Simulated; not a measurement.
# KCl (Pm-3m): from the cell to its phonons

Task: relax KCl (Pm-3m), then find its harmonic phonons.

Main program and level: unnamed code; DFT LDA, scalar-relativistic, plane waves, PAW; PAW set soft_1.

This is a report of a sequence of runs, with most program output left out.

## (1) Starting point

The structure is cubic, space group Pm-3m (No. 221). The conventional cell has a = 3.839 Å, b = 3.839 Å, c = 3.839 Å, α = 90.00°, β = 90.00°, γ = 90.00°. Nearest to K lie 8 Cl at 3.32 Å. Nearest to Cl lie 8 K at 3.32 Å. Farther neighbours and most contacts between anions are not listed.

Coordinates:

```cif
data_structure
_symmetry_space_group_name_H-M 'Pm-3m'
_symmetry_Int_Tables_number 221
_cell_length_a 3.8392
_cell_length_b 3.8392
_cell_length_c 3.8392
_cell_angle_alpha 90.000
_cell_angle_beta 90.000
_cell_angle_gamma 90.000
_cell_volume 56.59
loop_
_atom_site_label
_atom_site_type_symbol
_atom_site_symmetry_multiplicity
_atom_site_Wyckoff_symbol
_atom_site_fract_x
_atom_site_fract_y
_atom_site_fract_z
_atom_site_occupancy
K1 K 1 a 0.00000 0.00000 0.00000 1
Cl1 Cl 1 b 0.50000 0.50000 0.50000 1
```

## (2) Relaxation

Harmonic phonons are second derivatives at a point where the forces vanish, and they are wanted at zero stress, so atoms and cell are relaxed first.

Input file input.yaml:

```yaml
crystal:
  lattice:
    - [3.839196, 0.0, 0.0]
    - [0.0, 3.839196, 0.0]
    - [0.0, 0.0, 3.839196]
  atoms:
    - { symbol: K, position: [0.0, 0.0, 0.0] }
    - { symbol: Cl, position: [0.5, 0.5, 0.5] }
kpoints:
  mp_grid: { grid: [6, 6, 6] }
hamiltonian:
  xc: lda
  pseudopotentials: { kind: paw, paw: { folder: soft_1 }, xc_functional: pbe }
scf:
  occupations: { method: gaussian, width: 0.02 }
output:
  forces: true
  stress: true
  eigenvalues: true
relax:
  adjacent_minimum: "off"
  f_tol: 0.005
  max_steps: 80
  cell: { stress_tol: 0.05 }
```

On the command line:

```bash
dft run input.yaml --threads 4 --pin off --max-ram 10240MiB --backend cpu --events-out ev --progress --plain --runs-dir out
```

Elapsed: 2 s, on 4 threads of Arm Neoverse V2, shared host; peak memory 0.28 GiB.

The steps of the relaxation:

```
step  energy less that of the first step (eV)  largest force component (eV/Å)  pressure (GPa)  volume (Å³)
   1                                   0.0000                          0.0000           -3.15        56.59
   2                                  -0.0682                          0.0000           -2.03        52.45
   3                                  -0.0924                          0.0000            1.18        46.33
   4                                  -0.0983                          0.0000           -0.19        48.41
   5                                  -0.0985                          0.0000           -0.01        48.10
  6*                                  -0.0983                          0.0000           -0.01        48.10
```

Relaxation steps marked * repeat the geometry before them on a plane-wave basis chosen anew for their cell, so energy and pressure can jump there.

Forces are held to the 48 operations that the run works with; a distortion that breaks them can't arise in this run.

```
conventional cell, symmetrised  before  after   change
                         a (Å)   3.839  3.637   -5.3 %
                         b (Å)   3.839  3.637   -5.3 %
                         c (Å)   3.839  3.637   -5.3 %
              volume (Å³/atom)   28.29  24.05  -15.0 %
```

The relaxed structure:

```cif
data_structure
_symmetry_space_group_name_H-M 'P 1'
_symmetry_Int_Tables_number 1
_cell_length_a 3.6368
_cell_length_b 3.6368
_cell_length_c 3.6368
_cell_angle_alpha 90.000
_cell_angle_beta 90.000
_cell_angle_gamma 90.000
_cell_volume 48.10
loop_
_atom_site_label
_atom_site_type_symbol
_atom_site_fract_x
_atom_site_fract_y
_atom_site_fract_z
_atom_site_occupancy
K1 K 0.00000 0.00000 0.00000 1
Cl2 Cl 0.50000 0.50000 0.50000 1
```

This step gave:

| Property | Result |
| --- | --- |
| pressure | -0.01354 GPa |
| gap on the k-mesh | 5.119 eV |
| volume per atom | 24.05 Å³ |
| direct gap on mesh | 5.357 eV |

In this step the volume went from 28.29 to 24.05 Å³/atom.

## (3) Bringing the structure to rest

The relaxation is repeated from its end on the same settings, as a check that it has come to rest.

input.yaml: that of step 2 with these lines changed.

```diff
@@ -2,5 +2,5 @@
   lattice:
-    - [3.839196, 0.0, 0.0]
-    - [0.0, 3.839196, 0.0]
-    - [0.0, 0.0, 3.839196]
+    - [3.6368270008, 0.0, 0.0]
+    - [0.0, 3.6368270008, 0.0]
+    - [0.0, 0.0, 3.6368270008]
   atoms:
```

Run time: 0.76 s. Hardware: 4 threads; peak memory 0.27 GiB; 2.2 s of CPU time.

Little changed from the start: no atom moved by 0.005 Å and no cell edge by 0.1 %.

In this step the volume went from 24.05 to 24.05 Å³/atom.

## (4) Relaxing to small forces for the phonons

Phonons need a cell at rest on their own settings, so the relaxation is repeated with tight tolerances on forces and stress, using the mesh and the filling of the phonon run that follows.

input.yaml, the sections that differ from step 3:

```yaml
kpoints:
  mp_grid: { grid: [8, 8, 8] }
scf:
  occupations: { method: fixed }
relax:
  adjacent_minimum: "off"
  f_tol: 0.001
  max_steps: 60
  cell: { stress_tol: 0.01 }
# crystal, hamiltonian, output: as in step 3
```

Elapsed: 1.4 s, on 4 threads; peak memory 0.28 GiB.

Little changed from the start: no atom moved by 0.005 Å and no cell edge by 0.1 %.

Numbers from this step:

```yaml
pressure: -0.005261 GPa
gap_on_the_k_mesh: 5.121 eV
volume_per_atom: 24.04 Å³
direct_gap_on_mesh: 5.359 eV
```

The forces vanish by symmetry and the pressure is -0.005 GPa, within the tolerances set. The cell now holds 24.04 Å³/atom.

## (5) Linear response at the zone centre

The zone centre comes first: it holds the modes that light can see, as far as symmetry allows. The response to a homogeneous field gives the Born charges and the dielectric tensor.

input.yaml, the sections that differ from step 4:

```yaml
crystal:
  lattice:
    - [3.6364136643, 0.0, 0.0]
    - [0.0, 3.6364136643, 0.0]
    - [0.0, 0.0, 3.6364136643]
  atoms:
    - { symbol: K, position: [0.0, 0.0, 0.0] }
    - { symbol: Cl, position: [0.5, 0.5, 0.5] }
output:
  eigenvalues: true
phonons:
  method: dfpt
  dielectric: true
  rigid_motions: translations
# kpoints, hamiltonian, scf: as in step 4
# relax: removed
```

Elapsed: 7.3 s, on 4 threads; peak memory 0.43 GiB; 25 s of CPU time.

Numbers from this step:

- sum-rule residual before enforcement: 2.21e-4 eV/Å²
- miss of the charge sum rule: 2.90e-4 e
- estimated error of the dielectric tensor: 0.005667
- estimated error of the Born charges: 0.009542 e
- point group: m-3m
- highest optical mode at the zone centre (no LO-TO term): 136.1 cm⁻¹
- lowest optical zone-centre mode: 136.1 cm⁻¹
- mean high-frequency dielectric constant: 2.825
- largest Born charge (third of the trace): 1.184 e
- mean static dielectric constant: 6.991
- top of the zone-centre spectrum with the field: 214.1 cm⁻¹

Without the LO-TO term. Patterns of degenerate modes are one choice out of their space. Modes at Γ, with each element's share of the kinetic energy:

```
mode  frequency (cm⁻¹)  symmetry  K %  Cl %
   1               0.0  acoustic   52    48
   2               0.0  acoustic   52    48
   3               0.0  acoustic   52    48
   4             136.1       T1u   48    52
   5             136.1       T1u   48    52
   6             136.1       T1u   48    52
```

Displacements in mode 6 (136.1 cm⁻¹), the largest set to 1:
```
K1   0.00 -0.91 -0.03
Cl2  0.00  1.00  0.03
```

Optical modes at the zone centre, without and with the macroscopic field of the longitudinal modes; each column is sorted by frequency, so a row need not hold one and the same mode. Modes with and without the field, by row:

```
rank among optical modes  no field (cm⁻¹)  q along (1, 0, 0) (cm⁻¹)
                       1            136.1                     136.1
                       2            136.1                     136.1
                       3            136.1                     214.1
```

Born charge (rows field, columns displacement) (e), principal values of the symmetric part by kind of site:

```
atom  atoms with these values    low  middle   high   mean
  K1                        1   1.18    1.18   1.18   1.18
 Cl2                        1  -1.18   -1.18  -1.18  -1.18
```

In full for Cl2:

```
-1.18  0.00  0.00
 0.00 -1.18  0.00
 0.00  0.00 -1.18
```

High-frequency dielectric tensor:

```
2.83 0.00 0.00
0.00 2.83 0.00
0.00 0.00 2.83
```

Static dielectric tensor (ions relaxed, fixed cell):

```
6.99 0.00 0.00
0.00 6.99 0.00
0.00 0.00 6.99
```

Transverse modes. Infrared lines, with heights relative to the strongest:

```
position (cm⁻¹)  label  relative intensity
            136    T1u                 100
```

Before it was imposed, the acoustic sum rule was missed by 2.2e-4 eV/Å² and the charge sum rule by 2.9e-4 e. Small misses are needed for a sound result but don't prove that mesh and cutoff are converged. The lowest optical mode is real, 136 cm⁻¹.

## (6) The dispersion

Stability and thermal properties need the whole zone. Linear response on a 4×4×4 q mesh gives force constants as far as a supercell of that size would, and the tensors from the zone-centre run are typed in so that the long-range dipole term is interpolated apart.

input.yaml, the sections that differ from step 5:

```yaml
phonons:
  method: dfpt
  qmesh: [4, 4, 4]
  temperatures: { t_max: 1000, t_step: 50 }
  qpath:
    path:
      - [[0.0, 0.0, 0.0], [0.0, 0.5, 0.0], [0.5, 0.5, 0.0], [0.0, 0.0, 0.0], [0.5, 0.5, 0.5], [0.0, 0.5, 0.0]]
      - [[0.5, 0.5, 0.5], [0.5, 0.5, 0.0]]
    npoints: 10
  non_analytic_term:
    high_frequency_dielectric_tensor: [[2.825, 0.0, 0.0], [0.0, 2.825, 0.0], [0.0, 0.0, 2.825]]
    born_effective_charges:
      - { species: K, tensor: [[1.1838, 0.0, 0.0], [0.0, 1.1838, 0.0], [0.0, 0.0, 1.1838]] }
      - { species: Cl, tensor: [[-1.1838, 0.0, 0.0], [0.0, -1.1838, 0.0], [0.0, 0.0, -1.1838]] }
    source: "zone-centre run at this cell"
# crystal, kpoints, hamiltonian, scf, output: as in step 5
```

The job ended after 67 s (4 threads; peak memory 0.67 GiB).

Numbers from this step:

```
sum-rule residual before enforcement                    : 1.35e-5 eV/Å²
lowest frequency on the path                            : 0 cm⁻¹
highest frequency on the path or at a solved wavevector : 214 cm⁻¹
mean frequency                                          : 123.4 cm⁻¹
Debye temperature (second moment)                       : 238 K
logarithmic mean frequency                              : 117.8 cm⁻¹
lowest mode on the q mesh (acoustic modes at Γ apart)   : 47.72 cm⁻¹
zero-point energy per atom                              : 22.94 meV
heat capacity at 300 K                                  : 24.18 J/(mol atoms K)
vibrational entropy at 300 K                            : 39.58 J/(mol atoms K)
```

Frequencies (cm⁻¹) solved at each irreducible wavevector; negative means imaginary. Frequencies by wavevector, by row:

```
q in reciprocal lattice units  star  mode 1  mode 2  mode 3  mode 4  mode 5  mode 6
                        0 0 0     1       0       0       0   136.1   136.1   136.1
                     0 0 0.25     6    47.7    47.7     105   124.1   124.1   206.6
                     0 0 -0.5     3      87      87    96.3    96.3   171.8   177.6
                  0 0.25 0.25    12    59.8    86.3   113.6   122.3   153.7     175
                  0 0.25 -0.5    12    83.6    90.9   108.5   127.9   155.8   170.6
                  0 -0.5 -0.5     3    80.1    84.9   116.2   116.2   169.1   169.1
               0.25 0.25 0.25     8      95      95   125.4   144.8   144.8   154.8
               0.25 0.25 -0.5    12   106.6   109.3   122.9   130.1   147.9   164.7
               0.25 -0.5 -0.5     6   107.8   121.1   121.1     128   162.4   162.4
               -0.5 -0.5 -0.5     1   128.4   128.4   128.4   153.1   153.1   153.1
```

Interpolated from a 4×4×4 q mesh, with the LO-TO term (at Γ the limit along the path; where Γ stands inside the path, tables give the limit on arrival). Phonon branches along the path, in cm⁻¹:

```
    point  branch 1  branch 2  branch 3  branch 4  branch 5  branch 6
        Γ         0         0         0       136       136       214
  halfway        48        48       105       124       124       207
        X        87        87        96        96       172       178
  halfway        84        91       108       128       156       171
        M        80        85       116       116       169       169
  halfway        60        86       114       122       154       175
        Γ         0         0         0       136       136       214
  halfway        95        95       125       145       145       155
        R       128       128       128       153       153       153
  halfway       107       109       123       130       148       165
        X        87        87        96        96       172       178
jump to R       128       128       128       153       153       153
  halfway       108       121       121       128       162       162
        M        80        85       116       116       169       169
```

Tetrahedra on a 20×20×20 mesh, mean over bins of 2 cm-1. Interpolated from a 4×4×4 q mesh. The phonon density of states by wavenumber; read off at these points:

wavenumber (cm⁻¹), phonon density of states (1/cm⁻¹/cell) and a bar:
```
      5.0      0.000 
     10.0      0.000 
     15.0      0.000 
     20.0      0.001 
     25.0      0.002 
     30.0      0.002 #
     35.0      0.003 #
     40.0      0.004 #
     45.0      0.006 ##
     50.0      0.008 ##
     55.0      0.010 ###
     60.0      0.012 ####
     65.0      0.015 ####
     70.0      0.019 ######
     75.0      0.025 #######
     80.0      0.038 ###########
     85.0      0.043 ############
     90.0      0.042 ############
     95.0      0.048 ##############
    100.0      0.052 ###############
    105.0      0.056 ################
    110.0      0.064 ###################
    115.0      0.073 #####################
    120.0      0.064 ###################
    123.0      0.103 ##############################
    125.0      0.080 #######################
    130.0      0.064 ###################
    135.0      0.059 #################
    140.0      0.033 #########
    145.0      0.035 ##########
    150.0      0.047 ##############
    155.0      0.062 ##################
    160.0      0.053 ###############
    165.0      0.061 ##################
    167.0      0.065 ###################
    170.0      0.036 ##########
    175.0      0.019 ######
    180.0      0.014 ####
    185.0      0.011 ###
    190.0      0.009 ###
    195.0      0.008 ##
    200.0      0.006 ##
    205.0      0.005 #
    210.0      0.003 #
    215.0      0.000
```

The partial phonon density of states has structure finer than the step of the table below, so its rows give means over 5 cm⁻¹, whole bins alone (the curve runs from -10 to 230 cm⁻¹). Peaks (cm⁻¹: height): Cl 121.3: 0.0363, 166.6: 0.048; K 86.6: 0.0327, 101.7: 0.0340, 122.8: 0.0457, 133.4: 0.0376, 148.5: 0.0211.

Phonopy on the run's constants, 15x15x15 mesh, Gaussian sigma 2.0 cm-1. Interpolated from a 4×4×4 q mesh. The partial phonon density of states by wavenumber; means over each step; values in 1/cm⁻¹/cell:

```
wavenumber (cm⁻¹)       Cl        K
               -5   9.0e-6   9.0e-6
                0   6.6e-5   6.9e-5
                5   1.3e-5   1.3e-5
               10   1.5e-4   1.6e-4
               15   3.2e-4   3.5e-4
               20   2.4e-4   2.7e-4
               25   8.2e-4   9.2e-4
               30  0.00113  0.00128
               35  0.00169  0.00195
               40  0.00235  0.00275
               45  0.00246  0.00296
               50  0.00330  0.00410
               55  0.00394  0.00507
               60  0.00565  0.00745
               65  0.00671  0.00942
               70  0.00756   0.0116
               75  0.00928   0.0167
               80  0.00980   0.0253
               85   0.0107   0.0311
               90   0.0151   0.0302
               95   0.0182   0.0277
              100   0.0203   0.0317
              105   0.0241   0.0297
              110   0.0264   0.0388
              115   0.0281   0.0402
              120   0.0347   0.0426
              125   0.0314   0.0427
              130   0.0323   0.0347
              135   0.0283   0.0320
              140   0.0192   0.0136
              145   0.0221   0.0138
              150   0.0301   0.0198
              155   0.0372   0.0173
              160   0.0403   0.0148
              165   0.0456   0.0142
              170   0.0310  0.00764
              175   0.0150  0.00450
              180   0.0104  0.00484
              185  0.00628  0.00392
              190  0.00542  0.00390
              195  0.00429  0.00340
              200  0.00323  0.00270
              205  0.00261  0.00227
              210  0.00151  0.00135
              215   3.4e-4   3.1e-4
              220   7.8e-6   7.4e-6
              225        0        0
```

Second derivatives of the energy by pair, one row for each kind of neighbour of each atom listed. Each entry sums the pair over the periodic images of the supercell that the q mesh stands for, and in a polar crystal it holds the long-range dipole part too. Force constants by pair, by row:

```
atom  neighbour  distance (Å)  third of the trace (eV/Å²)  along the pair's line (eV/Å²)
  K1     itself             0                       2.054                              –
  K1         Cl         3.149                     -0.2208                        -0.3777
  K1          K         3.636                     -0.0343                        -0.4461
  K1          K         5.143                     -0.0039                        -0.1057
  K1         Cl          6.03                       0.008                         0.0744
  K1          K         6.298                     -0.0231                        -0.0822
  K1          K         7.273                    -1.00e-4                        -0.0716
 Cl2     itself             0                       2.399                              –
 Cl2          K         3.149                     -0.2208                        -0.3777
 Cl2         Cl         3.636                      -0.102                         -0.556
 Cl2         Cl         5.143                    -6.00e-4                        -0.0831
 Cl2          K          6.03                       0.008                         0.0744
 Cl2         Cl         6.298                     -0.0163                         -0.073
 Cl2         Cl         7.273                     -0.0332                        -0.1289
```

Harmonic thermodynamic functions per atom, from the density of states. Interpolated from a 4×4×4 q mesh. Thermodynamic functions, by row:

```
T (K)  F_vib (meV/atom)  S (J/mol-atom/K)  C_V (J/mol-atom/K)
    0             22.94                 0                   0
   50             22.28             4.597               10.15
  100             17.17             14.98               19.15
  200             -6.76             29.94               23.27
  300            -43.08             39.58               24.18
  400             -87.9             46.58               24.51
  500            -139.1             52.07               24.66
  600            -195.5             56.58               24.75
  700            -256.2             60.39                24.8
  800            -320.5             63.71               24.83
  900            -388.1             66.63               24.86
 1000            -458.5             69.25               24.87
```

Harmonic mean-square displacement, third of the trace. Interpolated from a 4×4×4 q mesh. Mean square displacements, by row:

```
T (K)  K1 U_eq (Å²)  Cl2 U_eq (Å²)
    0       0.00414        0.00402
  100       0.00753        0.00686
  300       0.01998        0.01773
  600       0.03946         0.0349
```

Symmetry leaves 10 wavevectors to solve. The lowest mode among them, the acoustic zeros apart, lies at q = (0, 0, 0.25) and is real, 47.7 cm⁻¹.

(Part 1 of 2 ends here.)

[Logs are printed without paths, hosts, clocks, repeated set-up lines and the standing remarks that a program may print on its own settings, such as how far it seeks lower states.]

[Hosts, paths, dates, database ids (printed as entryN), source tags and the programs' standing remarks are cut or masked in the printed files.]
